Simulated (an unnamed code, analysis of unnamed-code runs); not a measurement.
# Vibrations at H_i in Ga2O3 (R-3c)

Which modes are local to H_i in Ga2O3 (R-3c), and how do they shift with mass?

Method: plane-wave PAW DFT, PBE; finite-displacement force constants among the atoms nearest to a defect, the others at rest; PAW set soft_1, in the unnamed code.

**1. The structure**

The cell holds 81 atoms: 32 Ga, 48 O and 1 H. Its edges and angles: a = 10.798 Å, b = 10.798 Å, c = 10.798 Å, α = 55.9°, β = 55.9°, γ = 55.9°. It derives from Ga2O3 (space group R-3c). Nearest the centre at fractional (0.526, 0.352, 0.451): O48 at 0.85 Å, Ga1 at 1.17 Å, H81 at 1.31 Å, O15 at 2.26 Å, O20 at 2.35 Å, O47 at 2.37 Å, O29 at 2.40 Å, Ga53 at 2.45 Å. The cell carries charge +1.

The cell's shortest repeat is 10.1 Å.

**2. Vibrational modes, charge +1**

Displacing only the atoms next to the defect is far cheaper than the whole cell and serves for modes that stay there; each atom costs up to six self-consistent solves.

The 6 atoms nearest to the defect's light atom are displaced in turn, the others stay at rest.

Input file phon.qp1/input.yaml:

```yaml
crystal:
  lattice:
    - [5.05795089, 2.92020934, 9.08261601]
    - [-5.05795089, 2.92020934, 9.08261601]
    - [0.0, -5.84041858, 9.08261604]
  atoms:
    - { symbol: Ga, position: [0.41161756576, 0.43690689434, 0.4168069423] }
    - { symbol: Ga, position: [0.31888784088, 0.31918743693, 0.31923146578] }
[... 6 atom lines left out ...]
    - { symbol: O, position: [0.47283231863, 0.12341225676, 0.27704518349] }
[... 2 atom lines left out ...]
    - { symbol: Ga, position: [0.32257643814, 0.32116875611, 0.81781362261] }
[... 1 atom line left out ...]
    - { symbol: Ga, position: [0.17612575172, 0.1776385974, 0.6778952394] }
    - { symbol: O, position: [0.37430940816, 0.22345747465, 0.52525593] }
[... 3 atom lines left out ...]
    - { symbol: O, position: [0.47667538497, 0.12321137655, 0.77279479524] }
    - { symbol: O, position: [0.27679774372, 0.47309235765, 0.6207974764] }
[... 1 atom line left out ...]
    - { symbol: Ga, position: [0.32100067349, 0.82219947936, 0.32136645521] }
[... 3 atom lines left out ...]
    - { symbol: O, position: [0.2153449317, 0.52785729341, 0.37501137338] }
[... 1 atom line left out ...]
    - { symbol: O, position: [0.12327136559, 0.77763939979, 0.47256967454] }
    - { symbol: O, position: [0.46992121774, 0.62700418326, 0.27388665934] }
[... 3 atom lines left out ...]
    - { symbol: Ga, position: [0.06728625481, 0.57393618214, 0.57357718728] }
    - { symbol: Ga, position: [0.1793590633, 0.67734360965, 0.67533237235] }
    - { symbol: O, position: [0.37630765613, 0.72153215637, 0.52580901273] }
[... 6 atom lines left out ...]
    - { symbol: Ga, position: [0.83248192321, 0.32586100717, 0.31297553947] }
[... 1 atom line left out ...]
    - { symbol: Ga, position: [0.67705143364, 0.17793194589, 0.17951336807] }
    - { symbol: O, position: [0.87332066809, 0.22325642357, 0.02695004316] }
    - { symbol: O, position: [0.71863409225, 0.03437431276, 0.37909352572] }
    - { symbol: O, position: [0.52265388889, 0.37708812692, 0.22000294893] }
    - { symbol: O, position: [0.61684892408, 0.30310048651, 0.46078440534] }
    - { symbol: O, position: [0.97216299967, 0.12643047602, 0.27573182854] }
    - { symbol: O, position: [0.77725033645, 0.47354913641, 0.12290239771] }
[... 2 atom lines left out ...]
    - { symbol: Ga, position: [0.56481526092, 0.06664411826, 0.57924849528] }
    - { symbol: Ga, position: [0.69029206575, 0.16071993969, 0.69204516761] }
    - { symbol: O, position: [0.87431857523, 0.22127578616, 0.5263106506] }
[... 1 atom line left out ...]
    - { symbol: O, position: [0.5338886359, 0.36995837616, 0.70754536265] }
[... 3 atom lines left out ...]
    - { symbol: Ga, position: [0.92584683067, 0.93085542136, 0.42778660654] }
[... 1 atom line left out ...]
    - { symbol: Ga, position: [0.57177592131, 0.5732315577, 0.069478603] }
    - { symbol: Ga, position: [0.67683607324, 0.67828627654, 0.17714923734] }
[... 1 atom line left out ...]
    - { symbol: O, position: [0.72494634902, 0.52796245606, 0.37303870095] }
[... 6 atom lines left out ...]
    - { symbol: Ga, position: [0.57393966401, 0.57391596902, 0.5714010024] }
[... 3 atom lines left out ...]
    - { symbol: O, position: [0.52476232027, 0.87102205432, 0.72591244571] }
[... 2 atom lines left out ...]
    - { symbol: O, position: [0.77380467989, 0.97629777516, 0.62655894264] }
    - { symbol: H, position: [0.57693715515, 0.3642759231, 0.52707079838] }
  host:
    repeats: [2, 2, 2]
    atoms:
      - { symbol: Ga, position: [0.85584135, 0.85584135, 0.85584135] }
      - { symbol: Ga, position: [0.64415865, 0.64415865, 0.64415865] }
      # ... 8 more atoms of the perfect host
total_charge: 1
basis:
  ecutwfc: 420
  xc_grid: 2
hamiltonian:
  xc: pbe
  pseudopotentials: { kind: paw, paw: { folder: soft_1 } }
kpoints:
  mp_grid: { grid: [1, 1, 1] }
scf:
  occupations: { method: fermi_dirac, width: 0.01 }
  max_iter: 80
output: {}
checkpoint:
  read: "../qp1.relax_smeared.run"
  write: "../phon.qp1.run"
  compress: false
  write_wavefunctions: false
  write_every: 100000
phonons:
  supercell: [1, 1, 1]
  displaced_sites: [0, 47, 53, 56, 65, 80]
```

Run with:

```sh
dft run input.yaml --threads 4 --pin off --max-ram 11304MiB --backend cpu --events-out ev --progress --plain --runs-dir out
```

Numbers of over 12 decimals in the logs are rounded to 6 here.

Log:

```text
[... repeated set-up lines and file paths are left out, and long positions are rounded to six places ...]
Engine: dft, aarch64-unknown-linux-gnu
Pseudopotentials: kind: paw
Pseudopotential: Ga, paw, valence charge 13, recommended cutoff 420 eV (normal), soft_1/Ga.paw
Pseudopotential: O, paw, valence charge 6, recommended cutoff 420 eV (normal), soft_1/O.paw
Pseudopotential: H, paw, valence charge 1, recommended cutoff 420 eV (normal), soft_1/H.paw
Functional definition: PBE
  parameter kappa = 0.804
  parameter beta = 0.066725
  exchange = pbe_x(kappa = kappa, mu = beta*pi^2/3)
  correlation = pbe_c(beta = beta)
Crystal: 81 atoms, lattice volume = 804.916 Å³
Basis set: ecut = 420 eV, 15679 PW (Γ), exchange–correlation on 150×150×150 points (8 copies of the dense FFT grid, shifted against one another)
Bands: 433, of which v1, the nominal top of the filled ones, is band 352 counted from 1 (351 counted from 0)
Symmetry: 1 space group operations
k-points: 1
Non-local potential: Ga, projectors of the file, l = 0: 2, l = 1: 2, l = 2: 3, l = 3: 1
Non-local potential: O, projectors of the file, l = 0: 2, l = 1: 2, l = 2: 1
Non-local potential: H, projectors of the file, l = 0: 2, l = 1: 1
PAW form: soft (Blöchl's): semilocal exchange-correlation on the pseudo side does not see the compensation charge
PAW one-centre angular grid: Ga, 590 points (default); XC on 64 Gauss nodes
PAW one-centre angular grid: O, 110 points (default); XC on 64 Gauss nodes
PAW one-centre angular grid: H, 110 points (default); XC on 64 Gauss nodes
Initial density: read from a saved state, or passed on in memory by an earlier SCF of this step, an earlier step, the calling program or the single point that the run made first
Initial wavefunctions: those read from a saved state, or passed on in memory by an earlier step or the calling program
Functional: x = pbe(κ = 0.804, μ = 0.219515), c = pbe(β = 0.066725)
iter 1 solved again at ethr=8.86e-12 eV; its pass at ethr=3.10e-3 eV (dr2=6.24e-8 eV) is discarded
SCF iter   1: F=—  HF=-148344.101555 eV  |F-HF|=—  |Δ(HF+E_count)|=         —  Δρ=2.96e-6  dr2=6.23e-8  ethr=8.86e-12  ⟨swp⟩=1.0  Hψ=1201  notcnv=0
preconditioner: auto → Resta (q_TF=auto, 2.668 Å⁻¹)  ε∞=4.8  [insulator: Δε(μ)=2.495 eV  Ē_g=17.819 eV  σ=0.010 eV  W_gap=1.00  n_scr=276 (ndim 8)  ℏωp=34.7 eV  f_vac=0.018  D(μ)=0.00/eV (n_scr^D=0)  ε∞_Penn≈4.8]
SCF iter   2: F=—  HF=-148344.101555 eV  |F-HF|=—  |Δ(HF+E_count)|=   2.07e-9  Δρ=1.45e-6  dr2=2.12e-8  ethr=8.85e-12  ⟨swp⟩=2.0  Hψ=782  notcnv=0
SCF iter   3: F=—  HF=-148344.101555 eV  |F-HF|=—  |Δ(HF+E_count)|=   3.55e-9  Δρ=8.38e-7  dr2=6.86e-9  ethr=3.01e-12  ⟨swp⟩=2.0  Hψ=655  notcnv=0
SCF iter   4: F=—  HF=-148344.101555 eV  |F-HF|=—  |Δ(HF+E_count)|=   1.83e-9  Δρ=2.28e-7  dr2=3.39e-10  ethr=1.00e-12  ⟨swp⟩=2.0  Hψ=785  notcnv=0
SCF iter   5: F=-148344.101555 eV  HF=-148344.101555 eV  |F-HF|=5.82e-11  |Δ(HF+E_count)|=  8.73e-11  Δρ=9.11e-8  dr2=5.56e-11  ethr=1.00e-12  ⟨swp⟩=4.0  Hψ=1442  notcnv=0
SCF 1 converged in 5 iterations: F = -148344.101555 eV  dr2 = 5.56e-11
[...]
SCF 2 converged in 10 iterations: F = -148344.101504 eV  dr2 = 5.35e-13
[...]
SCF 3 converged in 5 iterations: F = -148344.101505 eV  dr2 = 4.33e-12
[...]
SCF 4 converged in 9 iterations: F = -148344.101505 eV  dr2 = 4.42e-12
[...]
SCF 5 converged in 5 iterations: F = -148344.101503 eV  dr2 = 3.79e-12
[...]
SCF 6 converged in 10 iterations: F = -148344.101501 eV  dr2 = 1.59e-12
[...]
SCF 7 converged in 5 iterations: F = -148344.101500 eV  dr2 = 4.08e-12
[...]
SCF 8 converged in 9 iterations: F = -148344.101512 eV  dr2 = 1.54e-12
[...]
SCF 9 converged in 4 iterations: F = -148344.101508 eV  dr2 = 5.53e-12
[...]
SCF 10 converged in 9 iterations: F = -148344.101520 eV  dr2 = 2.54e-12
[...]
SCF 11 converged in 4 iterations: F = -148344.101520 eV  dr2 = 5.30e-12
[...]
SCF 12 converged in 9 iterations: F = -148344.101526 eV  dr2 = 1.13e-12
[...]
SCF 13 converged in 4 iterations: F = -148344.101525 eV  dr2 = 4.24e-12
[...]
SCF 14 converged in 9 iterations: F = -148344.101512 eV  dr2 = 1.69e-12
[...]
SCF 33 converged in 4 iterations: F = -148344.101515 eV  dr2 = 4.49e-12
[...]
SCF 34 converged in 9 iterations: F = -148344.101509 eV  dr2 = 9.05e-13
[...]
SCF 35 converged in 4 iterations: F = -148344.101509 eV  dr2 = 5.22e-12
[...]
SCF 36 converged in 9 iterations: F = -148344.101520 eV  dr2 = 1.02e-12
[...]
SCF 37 converged in 4 iterations: F = -148344.101520 eV  dr2 = 4.93e-12
SCF converged after 5 iterations
Free energy (F): -148344.101555 eV
Harris-Foulkes:  -148344.101555 eV  (|F-HF|=5.82e-11)
Internal energy: -148344.101555 eV  (E = F + TS)
E sigma→0 (E₀):  -148344.101555 eV
Fermi energy:    9.730640 eV
--- Per-component energies (eV) ---
  E_band       = -326.975293
  E_kinetic    = 11690.430718
  E_local      = -52387.337472  (includes V_loc(G=0)·N_el)
  E_nonlocal   = -249.239818
  E_hartree    = 31217.663231
  E_xc         = -5407.388835
  E_vxc        = -6119.716333  (∫ρ·V_xc dr)
  E_paw        = -71881.058414  (= ΣΔE_a)
  E_vpaw       = -15696.467789  (= ΣTr[D̂ρ^β])
  E_aug_tail   = 0.029172  (compensation charges beyond the density's cutoff)
  E_ewald      = -61327.200137
  E_smearing   = -0.000000  (= −TS)
  E_closure    = -0.000000  (closes the sum)
  E_deformation_potential = 17.927546  (in the stress; not in F)
  Σ components = -148344.101555   (vs F -148344.101555, Δ=0.00e0)
--- Forces (eV/Å), atoms counted from 1 ---
  atom   1  Ga    -0.00014836     0.00036686     0.00017033
  atom   2  Ga     0.00009608    -0.00082750     0.00068446
  [... 12 atoms left out ...]
  atom  15  O     -0.00087275     0.00065118     0.00028125
  [... 3 atoms left out ...]
  atom  19  O      0.00011470     0.00086138     0.00036309
  atom  20  O      0.00020750    -0.00079206     0.00079396
  [... 8 atoms left out ...]
  atom  29  O     -0.00040007    -0.00016857     0.00051223
  [... 12 atoms left out ...]
  atom  42  Ga    -0.00085111     0.00012414    -0.00109307
  [... 4 atoms left out ...]
  atom  47  O     -0.00002731     0.00033987     0.00048226
  atom  48  O     -0.00041660     0.00037805     0.00066120
  [... 4 atoms left out ...]
  atom  53  Ga    -0.00050472     0.00027755     0.00137929
  [... 27 atoms left out ...]
  atom  81  H     -0.00064902     0.00047725    -0.00173015
  max |Σ_I F_I| component: 2.86e-6 eV/Å
--- Band table (eV) ---
  k-point 0: bands = ["-10.7451", "-9.9908", "-9.3417", "-9.2835", [... 425 left out ...] "20.2150", "20.2393", "20.2751", "20.3517"]
--- Phonons: 36 displaced members + reference (amplitude 0.0025 Å, Σ member SCF iterations 245) ---
  symmetry images taken by strict's conditions (phonons.symmetry_images: auto; settled by no image being taken that strict refuses)
  force constants formed among 6 of 81 sites (Ga 0, O 47, Ga 53, O 56, O 65, H 80); the other 75 at rest. The modes move the named sites alone.
  the frequencies, the zero-point energy and the sums are of the block with the acoustic sum rule laid on its rows. Row sums over every site: 6.7e-4 eV/Å² at the most
  transpose residual: 3.8e-4 eV/Å²
  largest component of a force at the reference: 1.7e-3 eV/Å on a named site, 1.9e-3 eV/Å on a site at rest
  frequencies among the named sites at Γ of the cell (cm⁻¹): 199.43 214.59 232.00 243.59 252.96 269.14 292.26 317.54 386.60 401.34 437.84 454.08 478.63 537.39 562.60 886.62 1227.98 3130.88
  unstable modes among the named sites: 0
  frequencies as built, with no sum rule (cm⁻¹): 199.43 214.59 232.00 243.59 252.96 269.14 292.25 317.54 386.60 401.34 437.84 454.08 478.63 537.39 562.59 886.63 1227.98 3130.88
  zero-point energy: 0.652496 eV/cell   skipped modes (ω ≤ 0): 0
  not written: the harmonic force-constant file, the file of eigenvectors (these modes' are written with the force constants), the density of states and the dispersion, which are of every site
```

Run time: 6.3 min. Hardware: 4 threads of Arm Neoverse V2, shared host; peak memory 1.4 GiB; 24 min of CPU time.

In the SCF lines HF is the Harris–Foulkes energy and dr2 the Hartree energy of the density residual, in eV; the loop may stop once dr2 is under the threshold and the program's other checks hold. Hψ counts applications of the Hamiltonian.

Frequencies (cm⁻¹): 199, 215, 232, 244, 253, 269, 292, 318, 387, 401, 438, 454, 479, 537, 563, 887, 1228, 3131.

The highest modes, neighbours within 0.3 cm⁻¹ together, with the atoms that hold the largest share of the mass-weighted motion:

```
mode (cm⁻¹)  modes  mostly on  share
       3131      1        H81   0.94
       1228      1        H81   0.98
        887      1        H81   0.89
        563      1  2 O atoms   0.97
        537      1  3 O atoms   0.97
        479      1  3 O atoms   0.94
        454      1  3 O atoms   0.96
        438      1  3 O atoms   0.96
        401      1  3 O atoms   0.96
        387      1        O48   0.73
        318      1  3 O atoms   0.93
        292      1       Ga54   0.45
```

Displacements in the mode at 3131 cm⁻¹, the longest set to 1:

```
atom      x      y      z
 H81  -0.52  -0.29   0.80
 O48   0.03   0.02  -0.05
```

The same force constants with one atom's mass changed (harmonic; one of equivalent atoms and modes; a selection: the three modes with most weight on each atom were tried, and rows pass where the shift fits the atom's share). 0.113 u is the muon, whose zero-point motion makes the harmonic value poor.

```
atom  mass (u)  new mass (u)  mode (cm⁻¹)  with the new mass (cm⁻¹)  old over new
 H81     1.008         0.113         3131                      9083         0.345
 H81     1.008         0.113         1228                      3634         0.338
 H81     1.008         2.014         3131                      2282         1.372
 H81     1.008         2.014         1228                       878         1.399
 H81     1.008         2.014          887                       670         1.324
 H81     1.008         3.016         3131                      1918         1.632
 H81     1.008         3.016         1228                       727         1.689
 H81     1.008         3.016          887                       594         1.493
 O57    15.999        17.999          563                       554         1.015
 O48    15.999        17.999          401                       392         1.023
 O48    15.999        17.999          387                       371         1.042
 O48    15.999        17.999          318                       311         1.022
```

**3. Results**

| Quantity | Value |
| --- | --- |
| atoms displaced | 6 |
| highest modes | 3131, 1228, 887, 563 cm⁻¹ |
| highest mode lies on | H81, share 0.94 |

**Reading.** The highest mode among the displaced atoms lies at 3131 cm⁻¹, with a share of 0.94 on H81. More than 3 % above the host's highest zone-centre mode (653 cm⁻¹, from a linear-response run of the host's unit cell, which may be at another functional or a lower cutoff, so it is good to some per cent) lie 3131 cm⁻¹ (H81), 1228 cm⁻¹ (H81), 887 cm⁻¹ (H81). A mode above the host's spectrum can't spread into the crystal, and holding atoms can only lower the highest mode, so that one is local unless the host has higher modes off the zone centre. In the relaxed cell the nearest neighbours of H81 are O48 at 1.00 Å, O57 at 1.76 Å and Ga54 at 2.13 Å. Deuterium moves the 3131 cm⁻¹ mode to 2282 cm⁻¹, a ratio of 1.372 against √2 = 1.414 for a hydrogen on a fixed wall. These values are harmonic: anharmonicity lowers a free stretch of hydrogen by some per cent, and for hydrogen in a short hydrogen bond or a bridge it is much larger. Limits: harmonic modes at zero temperature, the far atoms held, one cell of 81 atoms sampled at the zone centre, and PBE's own bond lengths, which move frequencies by a few per cent.

[Logs are printed without paths, hosts, clocks, repeated set-up lines and the standing remarks that a program may print on its own settings, such as how far it seeks lower states.]

[Hosts, paths, dates, database ids (printed as entryN), source tags and the programs' standing remarks are cut or masked in the printed files.]

[For some hosts the program warned that the k-mesh of the response run may be too coarse for force constants and the static dielectric constant; such warnings are not shown here.]
